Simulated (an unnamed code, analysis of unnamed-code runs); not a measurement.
# Migration in CsCaF3 (Pm-3m): V_F hop (4.5 Å), charge +1, part 3 of 3

Wanted: path and barrier of a jump of F in CsCaF3 (Pm-3m) at charge +1. The case: V_F hop (4.5 Å), in a cell of 60 host atoms with 1 F taken out.

unnamed code; plane-wave PAW DFT, PBEsol; nudged elastic band between two relaxed defect structures at fixed charge in a uniform background.

So far, barrier forward (eV): step 4 (nudged elastic band, charge +1, PBEsol) 1.50; step 6 (barrier from single points, PBEsol, denser k-mesh) 1.49.

### Step 7. Single point at the start point, LDA

Three single points with LDA show how much the barrier depends on that choice; lattice and path are kept. The start is shown; top and end are run alike.

This step: plane-wave PAW DFT, LDA; single point of a defect supercell on a structure of the PBEsol path.

qp1.start.lda/input.yaml

```yaml
crystal:
  lattice:
    - [8.98746481, 4.4937324, 0.0]
    - [-8.98746481, 8.98746481, 0.0]
    - [0.0, 0.0, 8.98746481]
  atoms:
    - { symbol: Cs, position: [-0.000133, 0.00313192, -0.00322255] }
    - { symbol: Cs, position: [0.32947845, 0.33203511, -0.0036327] }
[... 3 atom lines left out ...]
    - { symbol: Ca, position: [0.65424696, 0.40487846, 0.24989341] }
[... 8 atom lines left out ...]
    - { symbol: F, position: [0.67659953, 0.42684008, 0.00512459] }
[... 14 atom lines left out ...]
    - { symbol: F, position: [0.6765425, 0.42684335, 0.49466863] }
[... 2 atom lines left out ...]
    - { symbol: Cs, position: [0.66051144, 0.66949856, -0.00870755] }
    - { symbol: Ca, position: [0.01214202, 0.76158658, 0.24989541] }
    - { symbol: Ca, position: [0.33316353, 0.58321321, 0.24989309] }
    - { symbol: Ca, position: [0.66637692, 0.91545044, 0.24990404] }
[... 1 atom line left out ...]
    - { symbol: F, position: [0.51585468, 0.51074136, 0.24990347] }
    - { symbol: F, position: [0.82533175, 0.81914487, 0.2499264] }
[... 1 atom line left out ...]
    - { symbol: F, position: [0.4929139, 0.75231212, 0.24990933] }
[... 5 atom lines left out ...]
    - { symbol: Cs, position: [0.66051502, 0.66950186, 0.50853243] }
[... 9 atom lines left out ...]
    - { symbol: F, position: [-0.01013678, 0.73964643, 0.4946718] }
[... 1 atom line left out ...]
    - { symbol: F, position: [0.66761672, 0.91641384, 0.49989875] }
total_charge: 1
basis:
  ecutwfc: 420
  xc_grid: 2
hamiltonian:
  xc: lda
kpoints:
  mp_grid: { grid: [1, 1, 1], shift: [0.25, 0.25, 0.25] }
scf:
  occupations: { method: fixed }
  max_iter: 150
output:
  forces: true
  eigenvalues: true
checkpoint:
  write: "../qp1.start.lda.run"
  compress: false
  write_wavefunctions: false
  write_every: 100000
```

On the command line:

```
> dft run input.yaml --threads 32 --pin off --max-ram 84787MiB --backend cuda --events-out ev --progress --plain --runs-dir out --max-vram 78GiB
```

Numbers of over 12 decimals in the logs are rounded to 6 here.

The program printed:

```text
[...]
Crystal: 59 atoms, lattice volume = 1088.937 Å³
Basis set: ecut = 420 eV, 21293 PW (Γ), exchange–correlation on 144×180×128 points (8 copies of the dense FFT grid, shifted against one another)
Bands: 295, of which v1, the nominal top of the filled ones, is band 236 counted from 1 (235 counted from 0)
Symmetry: 1 space group operations
[...]
k-points: 1
[...]
SCF iter   1: F=—  HF=-115227.718030 eV  |F-HF|=—  |Δ(HF+E_count)|=         —  Δρ=1.11e-2  dr2=1.07e0  ethr=1.77e-3  ⟨swp⟩=5.0  Hψ=951  notcnv=0  defer=57
[...]
SCF iter   9: F=-115227.438958 eV  HF=-115227.438958 eV  |F-HF|=2.61e-8  |Δ(HF+E_count)|=   6.81e-8  Δρ=2.24e-6  dr2=3.41e-8  ethr=2.12e-11  ⟨swp⟩=18.0  Hψ=1820  notcnv=0
SCF 1 converged in 9 iterations: F = -115227.438958 eV  dr2 = 3.41e-8
[...]
SCF converged after 9 iterations
Free energy (F): -115227.438958 eV
[...]
Internal energy: -115227.438958 eV  (E = F + TS)
E sigma→0 (E₀):  -115227.438958 eV
Fermi energy:    2.373436 eV
[...]
--- Forces (eV/Å), atoms counted from 1 ---
  atom   1  Cs    -0.01153905     0.01133273    -0.01154801
  atom   2  Cs    -0.01051773    -0.01484364    -0.00984384
  [... 3 atoms left out ...]
  atom   6  Ca     0.00222753    -0.10513854     0.00020743
  [... 23 atoms left out ...]
  atom  30  F     -0.00190858    -0.01814625    -0.00893460
  [... 2 atoms left out ...]
  atom  33  Cs    -0.02710354     0.00174403    -0.02846072
  atom  34  Ca    -0.00243600     0.10496628     0.00020435
  atom  35  Ca     0.00036853     0.00026471     0.00048886
  atom  36  Ca    -0.01425522    -0.00178973     0.00009306
  [... 1 atom left out ...]
  atom  38  F      0.00660490    -0.01974405    -0.00020603
  atom  39  F      0.00979233     0.01851475    -0.00032937
  [... 1 atom left out ...]
  atom  41  F      0.00806147    -0.00268210    -0.00010301
  [... 5 atoms left out ...]
  atom  47  Cs    -0.02729075     0.00136931     0.02821921
  [... 12 atoms left out ...]
  max |Σ_I F_I| component: 1.14e-6 eV/Å
--- Band table (eV) ---
[...]
```

The job ended after 1.6 s (1 × NVIDIA GB200 with 32 threads of Arm Neoverse V2, shared host; peak memory 1.4 GiB; 3.6 s of CPU time).

This step gave:

| Quantity | Value |
| --- | --- |
| free energy | -115227.4390 eV |

### Step 8. Barrier from single points, LDA

Analysis of the runs above: barrier from LDA single points on the PBEsol path.

It gives:

```
barrier forward  : 1.423 eV
barrier backward : 1.423 eV
end less start   : 2.14e-5 eV
```

This gives 1.423 eV against the band's 1.496 eV.

### Step 9. Single point at the start point, r2SCAN

Three single points with a meta-GGA, at its higher cutoff of 500 eV, show what it does to the barrier on the path found. The start is shown; top and end are run alike.

This step: plane-wave PAW DFT, r2SCAN; single point of a defect supercell on a structure of the PBEsol path.

qp1.start.r2scan/input.yaml, as its differences from qp1.start.lda/input.yaml of step 7:

```diff
@@ -32,6 +32,6 @@
 basis:
-  ecutwfc: 420
+  ecutwfc: 500
   xc_grid: 2
 hamiltonian:
-  xc: lda
+  xc: r2scan
 kpoints:
@@ -45,3 +45,3 @@
 checkpoint:
-  write: "../qp1.start.lda.run"
+  write: "../qp1.start.r2scan.run"
   compress: false
```

The program printed:

```text
[...]
Crystal: 59 atoms, lattice volume = 1088.937 Å³
Basis set: ecut = 500 eV, 27587 PW (Γ), exchange–correlation on 150×192×144 points (8 copies of the dense FFT grid, shifted against one another)
Bands: 295, of which v1, the nominal top of the filled ones, is band 236 counted from 1 (235 counted from 0)
Symmetry: 1 space group operations
[...]
k-points: 1
[...]
SCF iter   1: F=—  HF=-118555.854138 eV  |F-HF|=—  |Δ(HF+E_count)|=         —  Δρ=1.22e-2  dr2=1.57e0  dr2_τ=1.24e0  ethr=1.77e-3  ⟨swp⟩=5.0  Hψ=946  notcnv=0  defer=57
[...]
SCF iter   8: F=—  HF=-118556.884832 eV  |F-HF|=—  |Δ(HF+E_count)|=   3.79e-6  Δρ=3.27e-6  dr2=1.10e-7  dr2_τ=1.51e-8  ethr=4.90e-10  ⟨swp⟩=2.0  Hψ=463  notcnv=0  defer=35
[...]
SCF 1 converged in 9 iterations: F = -118556.884832 eV  dr2 = 7.23e-9
[...]
SCF converged after 9 iterations
[...]
[... 8 atoms left out ...]
  atom  30  F     -0.00136389    -0.01302647     0.02629535
  [... 2 atoms left out ...]
  atom  33  Cs     0.02242090     0.00336767     0.02458146
  atom  34  Ca    -0.00100999    -0.09695503     0.00037228
  atom  35  Ca     0.00041418     0.00029337    -0.00016890
  atom  36  Ca     0.02535520     0.01140870    -0.00054751
  [... 1 atom left out ...]
  atom  38  F     -0.03369485    -0.01594475    -0.00027810
  atom  39  F     -0.02909933     0.01400934    -0.00034590
  [... 1 atom left out ...]
  atom  41  F      0.01723158     0.00099649    -0.00012295
  [... 5 atoms left out ...]
  atom  47  Cs     0.02217650     0.00298177    -0.02482544
  [... 12 atoms left out ...]
  max |Σ_I F_I| component: 9.34e-3 eV/Å
--- Band table (eV) ---
[...]
```

It took 1.7 s on 1 × NVIDIA GB200 with 32 threads; peak memory 1.5 GiB.

This step gave:

```yaml
free_energy: -118556.8848 eV
```

### Step 10. Barrier from single points, r2SCAN

Analysis of the runs above: barrier from r2SCAN single points on the PBEsol path.

It gives:

```
barrier forward  : 1.737 eV
barrier backward : 1.738 eV
end less start   : -4.09e-4 eV
```

This gives 1.737 eV against the band's 1.496 eV.

### Step 11. Results

```json
{
 "barrier forward": "1.50 eV (in doubt, see below)",
 "barrier backward": "1.50 eV",
 "end less start": "0.00 eV",
 "hop length": "4.66 Å",
 "band iterations, as the log counts them": "20",
 "barrier from single points, PBEsol, denser k-mesh": "1.49 eV (in doubt, see below)",
 "barrier from single points, LDA": "1.42 eV (in doubt, see below)",
 "barrier from single points, r2SCAN": "1.74 eV (in doubt, see below)"
}
```

The top of the band lies 1.50 eV above the start and 1.50 eV above the end, which are alike in energy and neighbours. In at least one step between neighbouring images a covalent bond changes partner or an atom goes far. The images sample such a step coarsely, so the top may lie higher. Across functionals on this path (PBEsol 1.496, LDA 1.423 and r2SCAN 1.737 eV) the forward values spread by 0.314 eV. No image-charge correction is applied; it largely cancels along a path if the charge stays localised alike. Limits: one k-point off the zone centre stands for the whole zone; periodic copies of the defect are only 9.0 Å apart; spin–orbit coupling, which can matter with heavy atoms, is left out.

[Logs are printed without paths, hosts, clocks, repeated set-up lines and the standing remarks that a program may print on its own settings, such as how far it seeks lower states.]

[Hosts, paths, dates, database ids (printed as entryN), source tags and the programs' standing remarks are cut or masked in the printed files.]
